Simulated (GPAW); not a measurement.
## Near-edge structure at the Zr L₃ edge of Li2ZrO3 (C2/c)

Aim: the near-edge shape at the Zr L₃ edge of Li2ZrO3 (C2/c), and what the core hole does to it.

Program: GPAW 26.7.0. Level of theory: X-ray absorption from dipole matrix elements to empty bands, plane-wave PAW LDA. Results are calculated unless marked as measured.

## Step 1: Set-up

Symmetry: C2/c, No. 15, monoclinic system. The conventional cell has a = 5.409 Å, b = 9.031 Å, c = 5.414 Å, α = 90.00°, β = 112.50°, γ = 90.00°. Nearest to Zr lie 6 O at 2.07 to 2.21 Å. O has 4 Li at 2.00 to 2.38 Å and 2 Zr at 2.12 to 2.21 Å nearest. Nearest to O lie 2 Zr at 2.07 Å and 4 Li at 2.15 to 2.26 Å. Li has 6 O at 2.07 to 2.38 Å nearest. Li has 6 O at 2.00 to 2.28 Å nearest. Farther neighbours and most contacts between anions are not listed.

Coordinates:

```
Zr O Li
1.0
     2.70445   -4.51545    0.00000
     2.70445    4.51545    0.00000
    -2.07183    0.00000    5.00233
Zr O Li
2 6 4
Direct
  0.09190 0.90810 0.75000
  0.90810 0.09190 0.25000
  0.83940 0.67620 0.97790
  0.32380 0.16060 0.52210
  0.16060 0.32380 0.02210
  0.67620 0.83940 0.47790
  0.50000 0.00000 0.00000
  0.00000 0.50000 0.50000
  0.41950 0.58050 0.75000
  0.58050 0.41950 0.25000
  0.73300 0.26700 0.75000
  0.26700 0.73300 0.25000
```

## Step 2: Ground state of the crystal

A plain self-consistent run shows whether there is a gap, which decides the set-up of the core-hole run.

scf.py

```python
import numpy as np
from ase import Atoms
from ase.parallel import parprint, paropen
from gpaw import GPAW, PW, FermiDirac, Mixer, MixerDif, setup_paths
from gpaw.test import gen
setup_paths.insert(0, '.')
gen('Zr', name='nch2p', xcname='LDA', corehole=(2, 1, 0), write_xml=True)
from gpaw.mpi import world
world.barrier()

atoms = Atoms('Zr2O6Li4',
    cell=[[2.70445, -4.51545, 0],
     [2.70445, 4.51545, 0],
     [-2.07182656, 0, 5.00232566]],
    scaled_positions=[[0.0919, 0.9081, 0.75],
     [0.9081, 0.0919, 0.25],
     [0.8394, 0.6762, 0.9779],
     [0.3238, 0.1606, 0.5221],
     [0.1606, 0.3238, 0.0221],
     [0.6762, 0.8394, 0.4779],
     [0.5, 0, 0],
     [0, 0.5, 0.5],
     [0.4195, 0.5805, 0.75],
     [0.5805, 0.4195, 0.25],
     [0.733, 0.267, 0.75],
     [0.267, 0.733, 0.25]],
    pbc=True)
atoms.calc = calc = GPAW(legacy_gpaw=True, mode=PW(500, force_complex_dtype=True), xc='LDA', setups={0: 'nch2p'},
    kpts={'size': (6, 6, 5), 'gamma': True}, occupations=FermiDirac(0.05),
    charge=0, mixer=Mixer(0.1, 5, 50), maxiter=150,
    convergence={'density': 0.0001, 'eigenstates': 1e-6}, txt='scf.txt')
energy = atoms.get_potential_energy() + calc.get_reference_energy()
ef = calc.get_fermi_level()
out = dict(energy=energy, fermi=ef, forces=atoms.get_forces().tolist())
parprint(f'all-electron energy {energy:.4f} eV, Fermi level {ef:.4f} eV')
ev = np.array([[calc.get_eigenvalues(k, s) for k in range(len(calc.get_ibz_k_points()))] for s in range(calc.get_number_of_spins())])
out['homo'], out['lumo'], out['counts'] = ev[ev < ef].max(), ev[ev > ef].min(), sorted(set((ev < ef).sum((0, 2)).tolist()))
out['filled'] = (ev[:, 0] < ef).sum(1).tolist()
import json
with paropen('out.json', 'w') as f:
    json.dump(out, f)
```

Command:

```
$ OMP_NUM_THREADS=1 mpirun -n 4 gpaw python scf.py
```

Numbers of over 12 decimals in the logs are rounded to 6 here.

Log:

```text
Input parameters:
  convergence: {density: 0.0001,
                eigenstates: 1e-06}
  kpts: {gamma: True,
         size: (6, 6, 5)}
  maxiter: 150
  mixer: {backend: pulay,
          beta: 0.1,
          method: separate,
          nmaxold: 5,
          weight: 50}
  mode: {ecut: 500.0,
         force_complex_dtype: True,
         name: pw}
  occupations: {fixmagmom: False,
                name: fermi-dirac,
                width: 0.05}
  setups: {0: nch2p}

Initialize ...

[... PAW data sets ...]

Reference energy: -208539.008984  # eV

Spin-paired calculation

[... convergence settings ...]
Symmetries present (total): 1
  [... symmetry matrices ...]

180 k-points: 6 x 6 x 5 Monkhorst-Pack grid + [1/12,1/12,0.000000]
92 k-points in the irreducible part of the Brillouin zone
       k-points in crystal coordinates                weights
   0:     0.00000000    0.00000000    0.00000000          1/180
   1:     0.00000000    0.00000000    0.20000000          2/180
   2:     0.00000000    0.00000000    0.40000000          2/180
   3:     0.00000000    0.16666667   -0.40000000          2/180
   4:     0.00000000    0.16666667   -0.20000000          2/180
   5:     0.00000000    0.16666667    0.00000000          2/180
   6:     0.00000000    0.16666667    0.20000000          2/180
   7:     0.00000000    0.16666667    0.40000000          2/180
   8:     0.00000000    0.33333333   -0.40000000          2/180
   9:     0.00000000    0.33333333   -0.20000000          2/180
          ...
  91:     0.50000000    0.50000000    0.40000000          2/180

Wave functions: Plane wave expansion
  Cutoff energy: 500.000 eV
  Number of coefficients (min, max): 3085, 3121
  Pulay-stress correction: 0.000000 eV/Ang^3 (de/decut=0.000000)
  Using FFTW library
  Wavefunction extrapolation:
    Improved wavefunction reuse through dual PAW basis

Occupation numbers: Fermi-Dirac:
  width: 0.0500  # eV

Eigensolver
   Davidson(niter=2)

Densities:
  Coarse grid: 28*28*28 grid
  Fine grid: 56*56*56 grid
  Total Charge: 0.000000

Density mixing:
  Method: separate
  Backend: pulay
  Linear mixing parameter: 0.1
  old densities: 5
  Width of damping distribution: 1.1
  Damping of long wavelength oscillations: 50

[... Hamiltonian set-up ...]
Number of atoms: 12
Number of atomic orbitals: 66
Number of bands in calculation: 43
Number of valence electrons: 64
Bands to converge: occupied

... initialized

Initializing position-dependent things.

Density initialized from atomic densities
Creating initial wave functions:
  43 bands from LCAO basis set

              Zr
              O
            Li
           O
         OLi    LO

            O Li

           OZr

Atomic positions and initial magnetic moments

Positions:
   0 Zr     1.150580    3.685510    3.751744    ( 0.0000,  0.0000,  0.0000)
   1 Zr     2.186493   -3.685510    1.250581    ( 0.0000,  0.0000,  0.0000)
   2 O      2.072825   -0.736921    4.891774    ( 0.0000,  0.0000,  0.0000)
   3 O      0.228335   -0.736921    2.611714    ( 0.0000,  0.0000,  0.0000)
   4 O      1.264248    0.736921    0.110551    ( 0.0000,  0.0000,  0.0000)
   5 O      3.108739    0.736921    2.390611    ( 0.0000,  0.0000,  0.0000)
   6 O      1.352225   -2.257725    0.000000    ( 0.0000,  0.0000,  0.0000)
   7 O      0.316312    2.257725    2.501163    ( 0.0000,  0.0000,  0.0000)
   8 Li     1.150580    0.726987    3.751744    ( 0.0000,  0.0000,  0.0000)
   9 Li     2.186493   -0.726987    1.250581    ( 0.0000,  0.0000,  0.0000)
  10 Li     1.150580   -2.104200    3.751744    ( 0.0000,  0.0000,  0.0000)
  11 Li     2.186493    2.104200    1.250581    ( 0.0000,  0.0000,  0.0000)

Unit cell:
           periodic     x           y           z      points  spacing
  1. axis:    yes    2.704450   -4.515450    0.000000    28     0.1562
  2. axis:    yes    2.704450    4.515450    0.000000    28     0.1562
  3. axis:    yes   -2.071827    0.000000    5.002326    28     0.1787

  Lengths:   5.263396   5.263396   5.414400
  Angles:  101.339065 101.339065 118.162471

Effective grid spacing dv^(1/3) = 0.1772

iter:   1   -99.919663
iter:   2   -95.419091   -0.62  -0.87
iter:   3   -91.685721   -0.21  -0.99
iter:   4   -91.724504   -1.21  -1.31
iter:   5   -91.613590   -1.84  -1.39
iter:   6   -91.635826   -1.55  -2.06
iter:   7   -91.569228   -2.24  -2.09
iter:   8   -91.571192   -2.99  -2.45
iter:   9   -91.568460c  -3.90  -2.62
iter:  10   -91.566714c  -3.50  -2.75
iter:  11   -91.566740c  -4.43  -3.34
iter:  12   -91.566678c  -5.10  -3.43
iter:  13   -91.566660c  -5.56  -3.60
iter:  14   -91.566660c  -6.05c -4.02c

Converged after 14 iterations.

Dipole moment: (-0.000000, 0.000000, 0.000000) |e|*Ang

Energy contributions relative to reference atoms: (reference = -208539.008984)

Kinetic:        +51.856025
Potential:      -61.137887
External:        +0.000000
XC:             -82.749745
Entropy (-ST):   -0.000000
Local:           +0.464947
SIC:             +0.000000
--------------------------
Free energy:    -91.566660
Extrapolated:   -91.566660

Showing only first 2 kpts
 Kpt  Band  Eigenvalues  Occupancy
  0    30      3.69448    2.00000
  0    31      3.77972    2.00000
  0    32      8.41512    0.00000
  0    33      8.50720    0.00000

  1    30      3.54759    2.00000
  1    31      3.69817    2.00000
  1    32      8.49181    0.00000
  1    33      8.59339    0.00000

Fermi level: 4.98201

Gap: 3.485 eV
Transition (v -> c):
  (s=0, k=89, n=31, [0.50, 0.50, 0.00]) -> (s=0, k=89, n=32, [0.50, 0.50, 0.00])
No difference between direct/indirect transitions

Forces in eV/Ang:
  0 Zr    0.00000    0.47424   -0.00000
  1 Zr   -0.00000   -0.47424    0.00000
  2 O     1.31631    0.97376    0.41190
  3 O    -1.31631    0.97376   -0.41190
  4 O    -1.31631   -0.97376   -0.41190
  5 O     1.31631   -0.97376    0.41190
  6 O    -0.00000    0.00000   -0.00000
  7 O     0.00000    0.00000    0.00000
  8 Li   -0.00000   -0.21893    0.00000
  9 Li    0.00000    0.21893   -0.00000
 10 Li   -0.00000   -0.15231   -0.00000
 11 Li    0.00000    0.15231    0.00000
Scalar-relativistic atomic LDA calculation for Zr (Zirconium, Z=40)
Core hole in 2p state (2p occupation: 6.0)
750 radial gridpoints.
|------------------------------------------------|
|------------------------------------------------|
[... the atom generator's iteration count ...]

Energy contributions:
-------------------------
Kinetic:    +3692.184684
XC:          -109.895672
Potential:  -7175.878938
-------------------------
Total:      -3593.589926

state      eigenvalue         ekin         rmax
-----------------------------------------------
1s^2.0 :  -653.661707   829.420089        0.024
2s^2.0 :   -90.610504   166.395580        0.137
2p^6.0 :   -80.908895   160.899875        0.109
3s^2.0 :   -14.826304    42.796876        0.409
3p^6.0 :   -11.658983    39.519476        0.402
3d^10.0:    -6.429220    34.321747        0.347
4s^2.0 :    -2.002506     9.091316        1.075
4p^6.0 :    -1.194731     7.176022        1.177
4d^2.0 :    -0.137296     2.906499        1.609
5s^2.0 :    -0.168580     1.087128        3.117
5p^0.0 :    -0.056877     0.560356        4.132
-----------------------------------------------
(units: Bohr and Hartree)

Generating PAW setup
Kinetic energy of the core from tauc = 3686.888234
Cutoffs:
rc(s)=2.500
rc(p)=2.520
rc(d)=2.350
rc(vbar)=2.400
rc(comp)=2.370
rc(nct)=2.520

Kinetic energy of the core states: 3622.958664
Charge: 0.0
Core electrons: 28.0
Valence electrons: 12.0
Pseudo-core charge: 0.001348
Shape function alpha=1.780
Pseudo-electron charge 7.301481
state    eigenvalue         norm
--------------------------------
4s(2) :    -2.002506     0.557300
5s(2) :    -0.168580     0.971584
4p(6) :    -1.194731     0.435762
5p(0) :    -0.056877     0.975807
4d(2) :    -0.137296     0.813898
*d    :     0.862704
--------------------------------

Diagonalizing with gridspacing h=0.050

state   all-electron     PAW
-------------------------------
4s:      -2.002506    -2.003001
4p:      -1.194731    -1.195441
4d:      -0.137296    -0.137746
*f:                    0.063130
-------------------------------
all-electron energy -208630.5756 eV, Fermi level 4.9820 eV
```

Run time: 54 s. Hardware: 4 MPI ranks of Intel Xeon 6975P-C (Granite Rapids), shared host; peak memory 0.33 GiB.

The mesh shows a gap of 3.48 eV, so the hole is first treated in a charged cell, without the excited electron.

## Step 3: Spectrum without a core hole, Zr atom 1

This cheap baseline ignores the attraction of the hole: it shows the absorber's empty states as they are in the ground state. The data set with a hole of occupation 0 only carries the core orbital.

The absorber has 2 O at 2.07 Å, 2 O at 2.12 Å and 2 O at 2.21 Å (distorted octahedral, site symmetry 2).

xas.py

```python
import numpy as np
from ase import Atoms
from ase.parallel import parprint, paropen
from gpaw import GPAW, PW, FermiDirac, Mixer, MixerDif, setup_paths
from gpaw.test import gen
setup_paths.insert(0, '.')
gen('Zr', name='nch2p', xcname='LDA', corehole=(2, 1, 0), write_xml=True)
from gpaw.mpi import world
world.barrier()

atoms = Atoms('Zr2O6Li4',
    cell=[[2.70445, -4.51545, 0],
     [2.70445, 4.51545, 0],
     [-2.07182656, 0, 5.00232566]],
    scaled_positions=[[0.0919, 0.9081, 0.75],
     [0.9081, 0.0919, 0.25],
     [0.8394, 0.6762, 0.9779],
     [0.3238, 0.1606, 0.5221],
     [0.1606, 0.3238, 0.0221],
     [0.6762, 0.8394, 0.4779],
     [0.5, 0, 0],
     [0, 0.5, 0.5],
     [0.4195, 0.5805, 0.75],
     [0.5805, 0.4195, 0.25],
     [0.733, 0.267, 0.75],
     [0.267, 0.733, 0.25]],
    pbc=True)
atoms.calc = calc = GPAW(legacy_gpaw=True, mode=PW(500, force_complex_dtype=True), xc='LDA', setups={0: 'nch2p'},
    kpts={'size': (6, 6, 5), 'gamma': True}, occupations=FermiDirac(0.02),
    charge=0, mixer=Mixer(0.1, 5, 50), maxiter=150,
    convergence={'density': 0.0001, 'eigenstates': 1e-6}, txt='scf.txt')
energy = atoms.get_potential_energy() + calc.get_reference_energy()
ef = calc.get_fermi_level()
out = dict(energy=energy, fermi=ef, forces=atoms.get_forces().tolist())
parprint(f'all-electron energy {energy:.4f} eV, Fermi level {ef:.4f} eV')
ev = np.array([[calc.get_eigenvalues(k, s) for k in range(len(calc.get_ibz_k_points()))] for s in range(calc.get_number_of_spins())])
out['homo'], out['lumo'], out['counts'] = ev[ev < ef].max(), ev[ev > ef].min(), sorted(set((ev < ef).sum((0, 2)).tolist()))
out['filled'] = (ev[:, 0] < ef).sum(1).tolist()

from ase.units import Ha
from gpaw.xas import dipole_matrix_elements
nb = int(calc.get_number_of_electrons() / 2) + 86
top, nb = nb, nb + 8 + nb // 12
nscf = calc.fixed_density(kpts={'size': (4, 4, 4), 'gamma': True}, nbands=nb,
    convergence={'bands': top, 'eigenstates': 5e-3}, maxiter=60, txt='nscf.txt')
cell = atoms.cell.array
ops = [cell.T @ U.T @ np.linalg.inv(cell.T) for U in nscf.wfs.kd.symmetry.op_scc]
filled = [32]  # bands filled in the ground state, by spin
E = np.arange(-25, 34, 0.1)
fwhm = np.interp(E, [4, 25], [1.57, 3.5])
Y, X, zero, highest = 0, 0, 1e9, 1e9
for spin in range(nscf.get_number_of_spins()):
    wfs = nscf.wfs
    mine = wfs.bd.get_slice()  # this rank's bands
    A = dipole_matrix_elements(wfs.setups[0])
    eps = np.zeros((wfs.kd.nibzkpts, nb))
    d = np.zeros((3, A.shape[1], wfs.kd.nibzkpts, nb), complex)
    for kpt in wfs.kpt_u:
        if kpt.s == spin and 0 in kpt.P_ani:
            eps[kpt.k, mine] = kpt.eps_n * Ha
            d[:, :, kpt.k, mine] = (kpt.weight * wfs.nspins / 2) ** 0.5 * np.inner(A, kpt.P_ani[0])
    world.sum(eps)
    world.sum(d)
    T = np.einsum('amkn,bmkn->abkn', d, d.conj()).real
    T = sum(np.einsum('ai,ijkn,bj->abkn', R, T, R) for R in ops) / len(ops)
    empty = np.ones_like(eps, bool) & (np.arange(nb) >= filled[spin])
    zero, highest = min(zero, eps[empty].min()), min(highest, eps[:, top - 1].min())
    lines = [(eps, T, empty)] if spin == 0 else lines + [(eps, T, empty)]
for eps, T, empty in lines:
    f = np.einsum('aakn->akn', T).reshape(3, -1)
    x = eps.ravel() - zero
    w = np.interp(x, E, fwhm) / 2.35482
    g = np.exp(-0.5 * ((E[:, None] - x) / w) ** 2) / (w * (2 * np.pi) ** 0.5)
    Y = Y + (f * empty.ravel()) @ g.T
    X = X + (f * ~empty.ravel()) @ g.T
out.update(E=E.round(2).tolist(), xas=Y.tolist(), xes=X.tolist(), zero=zero, valid=highest - zero, nk=len(eps), nb=nb)
for i in range(0, len(E), 10):
    parprint(f'{E[i]:7.2f}', *(f'{v:10.3e}' for v in Y[:, i]))
import json
with paropen('out.json', 'w') as f:
    json.dump(out, f)
```

Command:

```
$ OMP_NUM_THREADS=1 mpirun -n 4 gpaw python xas.py
```

Log:

```text
Input parameters:
  convergence: {density: 0.0001,
                eigenstates: 1e-06}
  kpts: {gamma: True,
         size: (6, 6, 5)}
  maxiter: 150
  mixer: {backend: pulay,
          beta: 0.1,
          method: separate,
          nmaxold: 5,
          weight: 50}
  mode: {ecut: 500.0,
         force_complex_dtype: True,
         name: pw}
  occupations: {fixmagmom: False,
                name: fermi-dirac,
[...]
*d    :     0.862704
--------------------------------

Diagonalizing with gridspacing h=0.050

state   all-electron     PAW
-------------------------------
4s:      -2.002506    -2.003001
4p:      -1.194731    -1.195441
4d:      -0.137296    -0.137746
*f:                    0.063130
-------------------------------
all-electron energy -208630.5756 eV, Fermi level 4.9820 eV
[...]
32.00  1.065e-05  9.781e-06  9.787e-06
  33.00  1.037e-05  9.227e-06  9.382e-06
[key lines of the parts left out:]
Converged after 14 iterations.
Dipole moment: (-0.000000, 0.000000, 0.000000) |e|*Ang
Free energy:    -91.566660
Fermi level: 4.98201
```

Elapsed: 92 s, on 4 MPI ranks; peak memory 0.47 GiB; 6.1 min of CPU time.

The Zr L₃ spectrum, Zr atom 1, no core hole (energy from the lowest empty level; intensity scaled to a mean of 1 over the first 20 eV; polarised curves are means over the symmetry-equivalent atoms):

| E (eV) | isotropic | ε ∥ x | ε ∥ y | ε ∥ z |
| --- | --- | --- | --- | --- |
| -2.0 | 0.00 | 0.00 | 0.00 | 0.00 |
| -1.5 | 0.01 | 0.01 | 0.01 | 0.01 |
| -1.0 | 0.05 | 0.05 | 0.05 | 0.04 |
| -0.5 | 0.23 | 0.24 | 0.25 | 0.21 |
| 0.0 | 0.72 | 0.74 | 0.75 | 0.67 |
| 0.5 | 1.54 | 1.56 | 1.57 | 1.48 |
| 1.0 | 2.36 | 2.34 | 2.40 | 2.34 |
| 1.5 | 2.86 | 2.75 | 2.93 | 2.91 |
| 2.0 | 3.03 | 2.86 | 3.10 | 3.13 |
| 2.5 | 2.74 | 2.65 | 2.76 | 2.83 |
| 3.0 | 2.05 | 2.05 | 2.02 | 2.07 |
| 3.5 | 1.55 | 1.54 | 1.56 | 1.55 |
| 4.0 | 1.65 | 1.60 | 1.72 | 1.64 |
| 4.5 | 1.98 | 1.97 | 2.00 | 1.96 |
| 5.0 | 2.04 | 2.13 | 1.97 | 2.00 |
| 5.5 | 1.87 | 2.01 | 1.76 | 1.84 |
| 6.0 | 1.71 | 1.81 | 1.62 | 1.70 |
| 6.5 | 1.57 | 1.63 | 1.52 | 1.58 |
| 7.0 | 1.39 | 1.43 | 1.35 | 1.38 |
| 7.5 | 1.13 | 1.18 | 1.09 | 1.12 |
| 8.0 | 0.87 | 0.92 | 0.82 | 0.85 |
| 8.5 | 0.65 | 0.69 | 0.61 | 0.64 |
| 9.0 | 0.51 | 0.55 | 0.49 | 0.51 |
| 9.5 | 0.48 | 0.51 | 0.46 | 0.47 |
| 10.0 | 0.49 | 0.51 | 0.48 | 0.48 |
| 10.5 | 0.50 | 0.52 | 0.50 | 0.49 |
| 11.0 | 0.50 | 0.49 | 0.52 | 0.48 |
| 11.5 | 0.48 | 0.45 | 0.53 | 0.46 |
| 12.0 | 0.46 | 0.40 | 0.52 | 0.45 |
| 12.5 | 0.43 | 0.36 | 0.50 | 0.45 |
| 13.0 | 0.41 | 0.33 | 0.46 | 0.44 |
| 13.5 | 0.39 | 0.32 | 0.42 | 0.43 |
| 14.0 | 0.37 | 0.32 | 0.38 | 0.40 |
| 14.5 | 0.34 | 0.32 | 0.35 | 0.36 |
| 15.0 | 0.32 | 0.31 | 0.31 | 0.32 |
| 15.5 | 0.30 | 0.30 | 0.29 | 0.29 |
| 16.0 | 0.28 | 0.30 | 0.27 | 0.28 |
| 16.5 | 0.27 | 0.29 | 0.26 | 0.27 |
| 17.0 | 0.27 | 0.28 | 0.25 | 0.27 |
| 17.5 | 0.27 | 0.28 | 0.25 | 0.27 |
| 18.0 | 0.27 | 0.28 | 0.26 | 0.28 |
| 18.5 | 0.29 | 0.29 | 0.27 | 0.29 |
| 19.0 | 0.30 | 0.31 | 0.29 | 0.30 |
| 19.5 | 0.32 | 0.32 | 0.31 | 0.32 |
| 20.0 | 0.34 | 0.34 | 0.34 | 0.34 |
| 20.5 | 0.37 | 0.37 | 0.36 | 0.37 |
| 21.0 | 0.40 | 0.39 | 0.39 | 0.40 |
| 21.5 | 0.42 | 0.42 | 0.42 | 0.43 |
| 22.0 | 0.45 | 0.45 | 0.45 | 0.45 |
| 22.5 | 0.47 | 0.47 | 0.48 | 0.47 |
| 23.0 | 0.49 | 0.49 | 0.50 | 0.49 |
| 23.5 | 0.51 | 0.50 | 0.52 | 0.50 |
| 24.0 | 0.52 | 0.52 | 0.54 | 0.52 |
| 24.5 | 0.54 | 0.53 | 0.55 | 0.53 |
| 25.0 | 0.55 | 0.54 | 0.56 | 0.54 |
| 25.5 | 0.55 | 0.54 | 0.57 | 0.54 |
| 26.0 | 0.55 | 0.53 | 0.56 | 0.54 |
| 26.5 | 0.54 | 0.52 | 0.55 | 0.53 |
| 27.0 | 0.52 | 0.51 | 0.54 | 0.52 |
| 27.5 | 0.51 | 0.49 | 0.52 | 0.51 |
| 28.0 | 0.49 | 0.48 | 0.51 | 0.49 |
| 28.5 | 0.48 | 0.48 | 0.49 | 0.48 |
| 29.0 | 0.47 | 0.47 | 0.48 | 0.47 |
| 29.5 | 0.47 | 0.47 | 0.47 | 0.46 |
| 30.0 | 0.47 | 0.47 | 0.47 | 0.46 |
| 30.5 | 0.47 | 0.48 | 0.46 | 0.46 |
| 31.0 | 0.47 | 0.49 | 0.46 | 0.46 |
| 31.5 | 0.47 | 0.49 | 0.46 | 0.46 |
| 32.0 | 0.46 | 0.49 | 0.45 | 0.45 |

Main maxima below 30 eV (height): 2.0 eV (3.03), 4.8 eV (2.06) and 25.4 eV (0.55). At an L edge the dipole rule selects empty d (and weakly s) states on the absorber, and the strong line at the onset measures the empty part of its d band.

The same matrix elements for filled bands give the Zr L₃ emission of Zr atom 1 (ground-state approximation; energy from the lowest empty level, largest value 1):

| E (eV) | emission |
| --- | --- |
| -24.00 | 0.00 |
| -23.25 | 0.00 |
| -22.50 | 0.00 |
| -21.75 | 0.00 |
| -21.00 | 0.00 |
| -20.25 | 0.02 |
| -19.50 | 0.06 |
| -18.75 | 0.06 |
| -18.00 | 0.03 |
| -17.25 | 0.00 |
| -16.50 | 0.00 |
| -15.75 | 0.00 |
| -15.00 | 0.00 |
| -14.25 | 0.00 |
| -13.50 | 0.00 |
| -12.75 | 0.00 |
| -12.00 | 0.00 |
| -11.25 | 0.00 |
| -10.50 | 0.00 |
| -9.75 | 0.00 |
| -9.00 | 0.00 |
| -8.25 | 0.08 |
| -7.50 | 0.46 |
| -6.75 | 0.93 |
| -6.00 | 0.93 |
| -5.25 | 0.65 |
| -4.50 | 0.38 |
| -3.75 | 0.17 |
| -3.00 | 0.04 |
| -2.25 | 0.00 |
| -1.50 | 0.00 |
| -0.75 | 0.00 |
| 0.00 | 0.00 |
| 0.75 | 0.00 |
| 1.50 | 0.00 |
| 2.25 | 0.00 |
| 3.00 | 0.00 |

Emission maxima: -19.0 eV (0.07) and -6.4 eV (1.00).

(Continued in part 2 of 3.)

[Banner, clock and machine lines of the logs are left out without a mark of their own.]

[Logs are printed without paths, hosts, clocks, repeated set-up lines and the standing remarks that a program may print on its own settings, such as how far it seeks lower states.]

[Hosts, paths, dates, database ids (printed as entryN), source tags and the programs' standing remarks are cut or masked in the printed files.]

[Lists of maxima count a maximum above −3 eV only where it reaches 4 % of the highest in the window and stands out from its surroundings by 2 % of it (1.5 % where it reaches 55 %); shoulders and weaker maxima are passed over, and of the rest the first, up to two pre-edge ones and the few strongest are named.]
